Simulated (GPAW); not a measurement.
# MnSe: a ladder in the plane-wave cutoff

Wanted: the cheapest choice of the plane-wave cutoff that holds the magnetic results of MnSe.

Program: GPAW 26.7.0. Level of theory: revPBE with U = 4 eV on Mn d; plane waves with GPAW's PAW setups, scalar-relativistic. Results are calculated unless marked as measured.

The database entry behind the starting cell is an old determination (1938), so it need not match the best structure at ambient conditions.

## (1) Starting point

It takes space group F-43m (No. 216, cubic). Conventional cell: a = 5.820 Å, b = 5.820 Å, c = 5.820 Å, α = 90.00°, β = 90.00°, γ = 90.00°. Nearest to Mn lie 4 Se at 2.52 Å. Nearest to Se lie 4 Mn at 2.52 Å. Farther neighbours and most contacts between anions are not listed.

## (2) Rung 1 (250 eV), start ferro +

The ladder starts at a low cutoff and climbs, to see from where on the results stand still.

Contents of order1.py:

```python
import json
import numpy as np
from ase import Atoms
from ase.parallel import paropen, parprint
from gpaw import GPAW

atoms = Atoms(['Mn', 'Se'],
    cell=[[0.0, 2.91, 2.91],
         [2.91, 0.0, 2.91],
         [2.91, 2.91, 0.0]],
    scaled_positions=[[0.0, 0.0, 0.0],
         [0.25, 0.25, 0.25]],
    pbc=True,
    magmoms=[4.5, 0.0])
atoms.calc = GPAW(mode={'name': 'pw', 'ecut': 250},
    xc='revPBE',
    kpts={'size': (6, 6, 6), 'gamma': True},
    occupations={'name': 'fermi-dirac', 'width': 0.05},
    convergence={'density': 1e-05, 'energy': 1e-05},
    maxiter=200,
    setups={'Mn': ':d,4.0'},
    symmetry={'tolerance': 1e-4},
    txt='order1.txt')
e = atoms.get_potential_energy(force_consistent=True)
res = {'free_energy': e, 'energy_sigma0': atoms.get_potential_energy(), 'fermi_energy': atoms.calc.get_fermi_level()}
res['moments'] = atoms.get_magnetic_moments().tolist()
res['total'] = atoms.get_magnetic_moment()
parprint('site moments (muB):', np.round(res['moments'], 3))
parprint(f"total moment: {res['total']:.3f} muB")
parprint(f'free energy: {e:.6f} eV')
atoms.calc.write('order1.gpw')
with paropen('results.json', 'w') as f:
    json.dump(res, f)
```

Started as:

```bash
$ OMP_NUM_THREADS=1 python3 order1.py > order1.log
```

Numbers of over 12 decimals in the logs are rounded to 6 here.

Output:

```text
site moments (muB): [4.499 0.006]
total moment: 5.000 muB
free energy: -12.598157 eV

--- order1.txt ---
Input parameters:
  mode=PW(ecut=250),
  convergence={'density': 1e-05, 'energy': 1e-05},
  kpts=MonkhorstPack(size=(6, 6, 6), gamma=True),
  maxiter=200,
  occupations=Occupations(name='fermi-dirac', width=0.05),
  setups={'Mn': ':d,4.0'},
  symmetry=Symmetry(tolerance=0.0001),
  xc=XC(name='revPBE')

Diagonalizing LCAO Hamiltonian
Converting LCAO to pw mode

           Se

       Mn

Atoms  # Å, Bohr magnetons
|   | symbol |        x |        y |        z |    initial magnetic moments |
|---|--------|----------|----------|----------|-----------------------------|
| 0 |     Mn | 0.000000 | 0.000000 | 0.000000 | ( 0.0000,  0.0000,  4.5000) |
| 1 |     Se | 1.455000 | 1.455000 | 1.455000 | ( 0.0000,  0.0000,  0.0000) |

Unit cell  # Å
| periodic |        x |        y |        z |  lengths |    angles |
|----------|----------|----------|----------|----------|-----------|
|      yes | 0.000000 | 2.910000 | 2.910000 | 4.115361 | 60.000000 |
|      yes | 2.910000 | 0.000000 | 2.910000 | 4.115361 | 60.000000 |
|      yes | 2.910000 | 2.910000 | 0.000000 | 4.115361 | 60.000000 |

Number of symmetries: 24

BZ-sampling:
  Number of BZ points: 216
  Number of IBZ points: 16

  Monkhorst-Pack size: [6, 6, 6]
  Monkhorst-Pack shift: [0.083333, 0.083333, 0.083333]

Plane wave coefficients: 459
Cutoff: 250.0 eV

Spin-components: 2 (collinear spins)
Bands:           17
Projectors:      11
Spin-degeneracy: 1
Datatype:        complex128

Parallelization:
  kpt:    1
  domain: 1
  band:   1

Density:
  Valence electrons: 21.0
  Components: 2
  Grid points: [16 16 16]
  Charge: 0.0  # |e|

Potential:
  Grid points: [16 16 16]

[... setups left out ...]
Reference energy: -97625.919300  # eV

eigensolver:
  PPCG
  Converge bands: occupied
  niter=2

density mixing:
  MSR1-Mixer
  Pratt-step length: 0.05
  Maximum mixing coefficient: 0.75
  Old densities: 10
  SVD Regularization: 0.005
  Good broyden scale: 1.0
  Trust region scale: 1.0
  Backstep threshold: 4.0
  History deletion threshold: 6.0
  Fourier metric: weight=20.0, sigma=0.015

occupation numbers:
  Fermi-Dirac:
    width: 0.0500  # eV

poisson solver:
  ecut: 2000.0  # eV

xc functional:
  name: revPBE with 2 nearest neighbor stencil

convergence criteria:
- Maximum integral of absolute [dens]ity change: 1e-05 electrons / valence electron
- Maximum [total energy] change in last 3 cyles: 1e-05 eV / valence electron
- Maximum integral of absolute [eigenst]ate change: 4e-08 eV^2 / valence electron
maximum number of iterations: 200

SCF iterations
|iter     |      energy | eigst |  dens |  magmom |
|---------|-------------|-------|-------|---------|
|iter:   1|       0s |  -12.688587 | -0.64 |       |  +4.5049|
|iter:   2|       1s |  -12.650492 | -2.63 | -1.05 |  +4.5296|
|iter:   3|       3s |  -12.569407 | -1.96 | -1.08 |  +4.8533|
|iter:   4|       4s |  -12.592166 | -2.86 | -1.69 |  +4.9471|
|iter:   5|       5s |  -12.598029 | -3.40 | -2.05 |  +5.0017|
|iter:   6|       7s |  -12.598060 | -4.97 | -2.73 |  +5.0014|
|iter:   7|       8s |  -12.598148c| -5.22 | -3.01 |  +5.0005|
|iter:   8|       9s |  -12.598156c| -6.29 | -3.51 |  +5.0000|
|iter:   9|      10s |  -12.598157c| -7.48c| -4.10 |  +5.0000|
|iter:  10|      10s |  -12.598157c| -8.23c| -4.97 |  +5.0000|
|iter:  11|      10s |  -12.598157c| -8.82c| -5.42c|  +5.0000|

Converged in 11 steps
Energy contributions relative to reference atoms: (reference = -97625.919300)

Energy contributions:
  Kinetic:          40.052106
  Coulomb:         -34.546992
  Zero:              0.085214
  External:          0.000000
  Xc:              -18.188485
  Entropy:          -0.000000
  Spinorbit:         0.000000
  ----------------------------
  Free energy:     -12.598157
  Extrapolated:    -12.598157

dipole moment: (-16.210111, -16.210111, -16.210111)  # |e|*Ang

Total magnetic moment: (0.000000, 0.000000, 5.000000)

Local magnetic moments
|        x |        y |        z |
|----------|----------|----------|
| 0.000000 | 0.000000 | 4.499314 |  # Mn   0
| 0.000000 | 0.000000 | 0.006262 |  # Se   1

Fermi level: 5.340
Eigenvalues  # (at kpt = [0.000, 0.000, 0.000])
| band index |      eig [eV] | occ [0-1] |      eig [eV] | occ [0-1] |
|------------|---------------|-----------|---------------|-----------|
|          0 |       -76.984 |     1.000 |       -71.962 |     1.000 |
|        ... |               |           |               |           |
|          3 |       -45.735 |     1.000 |       -40.794 |     1.000 |
|          4 |        -8.745 |     1.000 |        -8.585 |     1.000 |
|          5 |        -1.088 |     1.000 |         2.474 |     1.000 |
|          6 |        -1.088 |     1.000 |         2.474 |     1.000 |
|          7 |        -1.088 |     1.000 |         2.474 |     1.000 |
|          8 |        -0.224 |     1.000 |         6.864 |     0.000 |
|          9 |        -0.224 |     1.000 |         7.771 |     0.000 |
|         10 |         4.818 |     1.000 |         7.771 |     0.000 |
|         11 |         4.818 |     1.000 |         9.833 |     0.000 |
|         12 |         4.818 |     1.000 |         9.833 |     0.000 |
|         13 |         5.807 |     0.000 |         9.833 |     0.000 |
|         14 |        10.484 |     0.000 |        11.591 |     0.000 |
|         15 |        10.484 |     0.000 |        11.591 |     0.000 |
|         16 |        10.484 |     0.000 |        11.591 |     0.000 |

Gap: 0.989 eV
Transition (v -> c):
  (s=0, k=0, n=12, [0.00, 0.00, 0.00]) -> (s=0, k=0, n=13, [0.00, 0.00, 0.00])
No difference between direct/indirect transitions
```

Wall time 16 s (1 MPI rank of Intel Xeon Platinum 8259CL at 2.50GHz (Skylake/Cascade Lake), shared host); peak memory 0.14 GiB.

Numbers from this step:

```
magnetization  : 5 μB
final state    : ferromagnetic
largest moment : 4.499 μB
```

After 11 cycles the largest moment stands at 4.50 μB.

## (3) Rung 1 (250 eV), start antiferro q=(0,0,1/2) +-

The second start gives the energy difference between the two end states, the quantity that is followed up the ladder. Its q is in fractions of the reciprocal vectors of the first run's cell.

order2.py is the script of step 2 with these lines changed:

```diff
@@ -6,13 +6,15 @@
 
-atoms = Atoms(['Mn', 'Se'],
+atoms = Atoms(['Mn', 'Mn', 'Se', 'Se'],
     cell=[[0.0, 2.91, 2.91],
          [2.91, 0.0, 2.91],
-         [2.91, 2.91, 0.0]],
+         [5.82, 5.82, 0.0]],
     scaled_positions=[[0.0, 0.0, 0.0],
-         [0.25, 0.25, 0.25]],
+         [0.0, 0.0, 0.5],
+         [0.25, 0.25, 0.125],
+         [0.25, 0.25, 0.625]],
     pbc=True,
-    magmoms=[4.5, 0.0])
+    magmoms=[4.5, -4.5, 0.0, 0.0])
 atoms.calc = GPAW(mode={'name': 'pw', 'ecut': 250},
     xc='revPBE',
-    kpts={'size': (6, 6, 6), 'gamma': True},
+    kpts={'size': (6, 6, 3), 'gamma': True},
     occupations={'name': 'fermi-dirac', 'width': 0.05},
@@ -22,3 +24,3 @@
     symmetry={'tolerance': 1e-4},
-    txt='order1.txt')
+    txt='order2.txt')
 e = atoms.get_potential_energy(force_consistent=True)
@@ -30,3 +32,3 @@
 parprint(f'free energy: {e:.6f} eV')
-atoms.calc.write('order1.gpw')
+atoms.calc.write('order2.gpw')
 with paropen('results.json', 'w') as f:
```

Started as:

```bash
$ OMP_NUM_THREADS=1 python3 order2.py > order2.log
```

Output:

```text
site moments (muB): [ 4.441e+00 -4.441e+00  1.000e-03 -1.000e-03]
total moment: 0.000 muB
free energy: -25.316769 eV

--- order2.txt ---
Input parameters:
  mode=PW(ecut=250),
  convergence={'density': 1e-05, 'energy': 1e-05},
  kpts=MonkhorstPack(size=(6, 6, 3), gamma=True),
  maxiter=200,
  occupations=Occupations(name='fermi-dirac', width=0.05),
  setups={'Mn': ':d,4.0'},
  symmetry=Symmetry(tolerance=0.0001),
  xc=XC(name='revPBE')

Diagonalizing LCAO Hamiltonian
Converting LCAO to pw mode

                     Se

            Se  Mn

       Mn

Atoms  # Å, Bohr magnetons
|   | symbol |        x |        y |        z |    initial magnetic moments |
|---|--------|----------|----------|----------|-----------------------------|
| 0 |     Mn | 0.000000 | 0.000000 | 0.000000 | ( 0.0000,  0.0000,  4.5000) |
| 1 |     Mn | 2.910000 | 2.910000 | 0.000000 | ( 0.0000,  0.0000, -4.5000) |
| 2 |     Se | 1.455000 | 1.455000 | 1.455000 | ( 0.0000,  0.0000,  0.0000) |
| 3 |     Se | 4.365000 | 4.365000 | 1.455000 | ( 0.0000,  0.0000,  0.0000) |

Number of symmetries: 2

BZ-sampling:
  Number of BZ points: 108
  Number of IBZ points: 34

  Monkhorst-Pack size: [6, 6, 3]
  Monkhorst-Pack shift: [0.083333, 0.083333, 0.0]

Plane wave coefficients: 896
Cutoff: 250.0 eV

Spin-components: 2 (collinear spins)
Bands:           30
Projectors:      22
Spin-degeneracy: 1
Datatype:        complex128

Parallelization:
  kpt:    1
  domain: 1
  band:   1

Density:
  Valence electrons: 42.0
  Components: 2
  Grid points: [16 16 32]
  Charge: 0.0  # |e|

Potential:
  Grid points: [16 16 32]

[... setups left out ...]
[...]
|iter:  11|      34s |  -25.316769c| -8.41c| -5.44c|  +0.0000|

Converged in 11 steps
Energy contributions relative to reference atoms: (reference = -195251.838599)

Energy contributions:
  Kinetic:          77.264355
  Coulomb:         -66.866515
  Zero:              0.176153
  External:          0.000000
  Xc:              -35.890762
  Entropy:          -0.000000
  Spinorbit:         0.000000
  ----------------------------
  Free energy:     -25.316769
  Extrapolated:    -25.316769

dipole moment: (-32.420762, -32.420762, -32.411228)  # |e|*Ang

Total magnetic moment: (0.000000, 0.000000, 0.000000)

Local magnetic moments
|        x |        y |         z |
|----------|----------|-----------|
| 0.000000 | 0.000000 |  4.440671 |  # Mn   0
| 0.000000 | 0.000000 | -4.440671 |  # Mn   1
| 0.000000 | 0.000000 |  0.001052 |  # Se   2
| 0.000000 | 0.000000 | -0.001052 |  # Se   3

Fermi level: 5.246
Eigenvalues  # (at kpt = [0.000, 0.000, 0.000])
| band index |      eig [eV] | occ [0-1] |      eig [eV] | occ [0-1] |
|------------|---------------|-----------|---------------|-----------|
|          0 |       -76.934 |     1.000 |       -76.934 |     1.000 |
|        ... |               |           |               |           |
|         13 |        -0.206 |     1.000 |        -0.206 |     1.000 |
|         14 |        -0.206 |     1.000 |        -0.206 |     1.000 |
|         15 |        -0.174 |     1.000 |        -0.174 |     1.000 |
|         16 |         2.480 |     1.000 |         2.480 |     1.000 |
[...]
|         26 |         9.209 |     0.000 |         9.209 |     0.000 |
|         27 |         9.209 |     0.000 |         9.209 |     0.000 |
|         28 |        10.894 |     0.000 |        10.894 |     0.000 |
|         29 |        10.894 |     0.000 |        10.894 |     0.000 |

Gap: 1.972 eV
Transition (v -> c):
  (s=0, k=0, n=20, [0.00, 0.00, 0.00]) -> (s=1, k=0, n=21, [0.00, 0.00, 0.00])
No difference between direct/indirect transitions
```

Run time: 45 s. Hardware: 1 MPI rank; peak memory 0.18 GiB.

Spin moment in the augmentation sphere by atom:

```tsv
atom	spin moment in the augmentation sphere (μB)
Mn1	4.44
Mn2	-4.44
Se3	0.00
Se4	0.00
```

This step gave:

* magnetization: 0 μB
* final state: antiferromagnetic

This start lies -60.2 meV a seeded atom from the first; its largest moment is 4.44 μB.

## (4) Rung 2 (325 eV), start ferro +

order1.py is the script of step 2 with these lines changed:

```diff
@@ -14,3 +14,3 @@
     magmoms=[4.5, 0.0])
-atoms.calc = GPAW(mode={'name': 'pw', 'ecut': 250},
+atoms.calc = GPAW(mode={'name': 'pw', 'ecut': 325},
     xc='revPBE',
```

Started as:

```bash
$ OMP_NUM_THREADS=1 python3 order1.py > order1.log
```

Output:

```text
site moments (muB): [4.502 0.006]
total moment: 5.000 muB
free energy: -12.765599 eV

--- order1.txt ---
Input parameters:
  mode=PW(ecut=325),
  convergence={'density': 1e-05, 'energy': 1e-05},
  kpts=MonkhorstPack(size=(6, 6, 6), gamma=True),
  maxiter=200,
  occupations=Occupations(name='fermi-dirac', width=0.05),
  setups={'Mn': ':d,4.0'},
  symmetry=Symmetry(tolerance=0.0001),
  xc=XC(name='revPBE')

[...]
|         13 |         5.806 |     0.000 |         9.822 |     0.000 |
|         14 |        10.478 |     0.000 |        11.582 |     0.000 |
|         15 |        10.478 |     0.000 |        11.582 |     0.000 |
|         16 |        10.478 |     0.000 |        11.582 |     0.000 |

Gap: 1.000 eV
Transition (v -> c):
  (s=0, k=0, n=12, [0.00, 0.00, 0.00]) -> (s=0, k=0, n=13, [0.00, 0.00, 0.00])
No difference between direct/indirect transitions


[key lines of the parts left out:]
Free energy:     -12.765599
Converged in 10 steps
dipole moment: (-16.192196, -16.192196, -16.192196)  # |e|*Ang
Fermi level: 5.333
```

The job ended after 19 s (1 MPI rank; peak memory 0.15 GiB).

Numbers from this step:

```yaml
magnetization: 5.000 μB
final_state: ferromagnetic
largest_moment: 4.502 μB
```

The largest moment is that of rung 1, at 1.2 times its CPU time.

## (5) Rung 2 (325 eV), start antiferro q=(0,0,1/2) +-

order2.py is the script of step 3 with these lines changed:

```diff
@@ -16,3 +16,3 @@
     magmoms=[4.5, -4.5, 0.0, 0.0])
-atoms.calc = GPAW(mode={'name': 'pw', 'ecut': 250},
+atoms.calc = GPAW(mode={'name': 'pw', 'ecut': 325},
     xc='revPBE',
```

Started as:

```bash
$ OMP_NUM_THREADS=1 python3 order2.py > order2.log
```

Output:

```text
site moments (muB): [ 4.444e+00 -4.444e+00  1.000e-03 -1.000e-03]
total moment: 0.000 muB
free energy: -25.651215 eV

--- order2.txt ---
Input parameters:
  mode=PW(ecut=325),
  convergence={'density': 1e-05, 'energy': 1e-05},
  kpts=MonkhorstPack(size=(6, 6, 3), gamma=True),
  maxiter=200,
  occupations=Occupations(name='fermi-dirac', width=0.05),
  setups={'Mn': ':d,4.0'},
  symmetry=Symmetry(tolerance=0.0001),
[...]
|         26 |         9.199 |     0.000 |         9.199 |     0.000 |
|         27 |         9.199 |     0.000 |         9.199 |     0.000 |
|         28 |        10.887 |     0.000 |        10.887 |     0.000 |
|         29 |        10.887 |     0.000 |        10.887 |     0.000 |

Gap: 1.980 eV
Transition (v -> c):
  (s=0, k=0, n=20, [0.00, 0.00, 0.00]) -> (s=0, k=0, n=21, [0.00, 0.00, 0.00])
No difference between direct/indirect transitions


[key lines of the parts left out:]
Free energy:     -25.651215
Converged in 11 steps
dipole moment: (-32.389417, -32.389417, -32.375192)  # |e|*Ang
Fermi level: 5.246
```

Wall time 87 s (1 MPI rank); peak memory 0.21 GiB.

Read from the output:

```yaml
magnetization: 0 μB
final_state: antiferromagnetic
largest_moment: 4.444 μB
```

This start lies -60.0 meV a seeded atom from the first, a change of +0.2 meV since rung 1; its largest moment is 4.44 μB.

## (6) Rung 3 (400 eV), start ferro +

order1.py is the script of step 4 with these lines changed:

```diff
@@ -14,3 +14,3 @@
     magmoms=[4.5, 0.0])
-atoms.calc = GPAW(mode={'name': 'pw', 'ecut': 325},
+atoms.calc = GPAW(mode={'name': 'pw', 'ecut': 400},
     xc='revPBE',
```

Started as:

```bash
$ OMP_NUM_THREADS=1 python3 order1.py > order1.log
```

Output:

```text
site moments (muB): [4.507 0.006]
total moment: 5.000 muB
free energy: -12.828346 eV

--- order1.txt ---
Input parameters:
  mode=PW(ecut=400),
  convergence={'density': 1e-05, 'energy': 1e-05},
  kpts=MonkhorstPack(size=(6, 6, 6), gamma=True),
  maxiter=200,
  occupations=Occupations(name='fermi-dirac', width=0.05),
  setups={'Mn': ':d,4.0'},
  symmetry=Symmetry(tolerance=0.0001),
  xc=XC(name='revPBE')

[...]
|         13 |         5.806 |     0.000 |         9.815 |     0.000 |
|         14 |        10.477 |     0.000 |        11.578 |     0.000 |
|         15 |        10.477 |     0.000 |        11.578 |     0.000 |
|         16 |        10.477 |     0.000 |        11.578 |     0.000 |

Gap: 1.008 eV
Transition (v -> c):
  (s=0, k=0, n=12, [0.00, 0.00, 0.00]) -> (s=0, k=0, n=13, [0.00, 0.00, 0.00])
No difference between direct/indirect transitions


[key lines of the parts left out:]
Free energy:     -12.828346
Converged in 10 steps
dipole moment: (-16.178098, -16.178098, -16.178098)  # |e|*Ang
Fermi level: 5.329
```

It took 19 s on 1 MPI rank; peak memory 0.16 GiB.

Numbers from this step:

| Item | Value |
| --- | --- |
| magnetization | 5.000 μB |
| final state | ferromagnetic |
| largest moment | 4.507 μB |

The largest moment is that of rung 2, at 0.96 times its CPU time.

## (7) Rung 3 (400 eV), start antiferro q=(0,0,1/2) +-

order2.py is the script of step 5 with these lines changed:

```diff
@@ -16,3 +16,3 @@
     magmoms=[4.5, -4.5, 0.0, 0.0])
-atoms.calc = GPAW(mode={'name': 'pw', 'ecut': 325},
+atoms.calc = GPAW(mode={'name': 'pw', 'ecut': 400},
     xc='revPBE',
```

Started as:

```bash
$ OMP_NUM_THREADS=1 python3 order2.py > order2.log
```

Output:

```text
site moments (muB): [ 4.449e+00 -4.449e+00  1.000e-03 -1.000e-03]
total moment: 0.000 muB
free energy: -25.776294 eV

--- order2.txt ---
Input parameters:
  mode=PW(ecut=400),
  convergence={'density': 1e-05, 'energy': 1e-05},
  kpts=MonkhorstPack(size=(6, 6, 3), gamma=True),
  maxiter=200,
  occupations=Occupations(name='fermi-dirac', width=0.05),
  setups={'Mn': ':d,4.0'},
  symmetry=Symmetry(tolerance=0.0001),
[...]
|         26 |         9.194 |     0.000 |         9.194 |     0.000 |
|         27 |         9.194 |     0.000 |         9.194 |     0.000 |
|         28 |        10.885 |     0.000 |        10.885 |     0.000 |
|         29 |        10.885 |     0.000 |        10.885 |     0.000 |

Gap: 1.985 eV
Transition (v -> c):
  (s=0, k=0, n=20, [0.00, 0.00, 0.00]) -> (s=1, k=0, n=21, [0.00, 0.00, 0.00])
No difference between direct/indirect transitions


[key lines of the parts left out:]
Free energy:     -25.776294
Converged in 10 steps
dipole moment: (-32.356419, -32.356419, -32.346942)  # |e|*Ang
Fermi level: 5.242
```

The job ended after 76 s (1 MPI rank; peak memory 0.24 GiB).

Numbers from this step:

```yaml
magnetization: 0 μB
final_state: antiferromagnetic
largest_moment: 4.449 μB
```

This start lies -59.8 meV a seeded atom from the first, a change of +0.2 meV since rung 2; its largest moment is 4.45 μB.

## (8) Rung 4 (500 eV), start ferro +

order1.py is the script of step 6 with these lines changed:

```diff
@@ -14,3 +14,3 @@
     magmoms=[4.5, 0.0])
-atoms.calc = GPAW(mode={'name': 'pw', 'ecut': 400},
+atoms.calc = GPAW(mode={'name': 'pw', 'ecut': 500},
     xc='revPBE',
```

Started as:

```bash
$ OMP_NUM_THREADS=1 python3 order1.py > order1.log
```

Output:

```text
site moments (muB): [4.508 0.006]
total moment: 5.000 muB
free energy: -12.850653 eV

--- order1.txt ---
Input parameters:
  mode=PW(ecut=500),
  convergence={'density': 1e-05, 'energy': 1e-05},
  kpts=MonkhorstPack(size=(6, 6, 6), gamma=True),
  maxiter=200,
  occupations=Occupations(name='fermi-dirac', width=0.05),
  setups={'Mn': ':d,4.0'},
  symmetry=Symmetry(tolerance=0.0001),
  xc=XC(name='revPBE')

[...]
|         13 |         5.804 |     0.000 |         9.814 |     0.000 |
|         14 |        10.477 |     0.000 |        11.577 |     0.000 |
|         15 |        10.477 |     0.000 |        11.577 |     0.000 |
|         16 |        10.477 |     0.000 |        11.577 |     0.000 |

Gap: 1.007 eV
Transition (v -> c):
  (s=0, k=0, n=12, [0.00, 0.00, 0.00]) -> (s=0, k=0, n=13, [0.00, 0.00, 0.00])
No difference between direct/indirect transitions


[key lines of the parts left out:]
Free energy:     -12.850653
Converged in 10 steps
dipole moment: (-16.157515, -16.157515, -16.157515)  # |e|*Ang
Fermi level: 5.327
```

Elapsed: 26 s, on 1 MPI rank; peak memory 0.17 GiB.

Numbers from this step:

| Property | Result |
| --- | --- |
| magnetization | 5.000 μB |
| final state | ferromagnetic |
| largest moment | 4.508 μB |

The largest moment is that of rung 3, at 1.4 times its CPU time.

(Continued in part 2 of 2.)

[Logs and program files are shortened in this print: banners, set-up blocks, solver, clock and traceback lines can be left out without a mark of their own.]

[Logs are printed without paths, hosts, clocks, repeated set-up lines and the standing remarks that a program may print on its own settings, such as how far it seeks lower states.]

[Hosts, paths, dates, database ids (printed as entryN), source tags and the programs' standing remarks are cut or masked in the printed files.]

[Where a cell is said to come from a database of computed structures, the database is the Materials Project.]
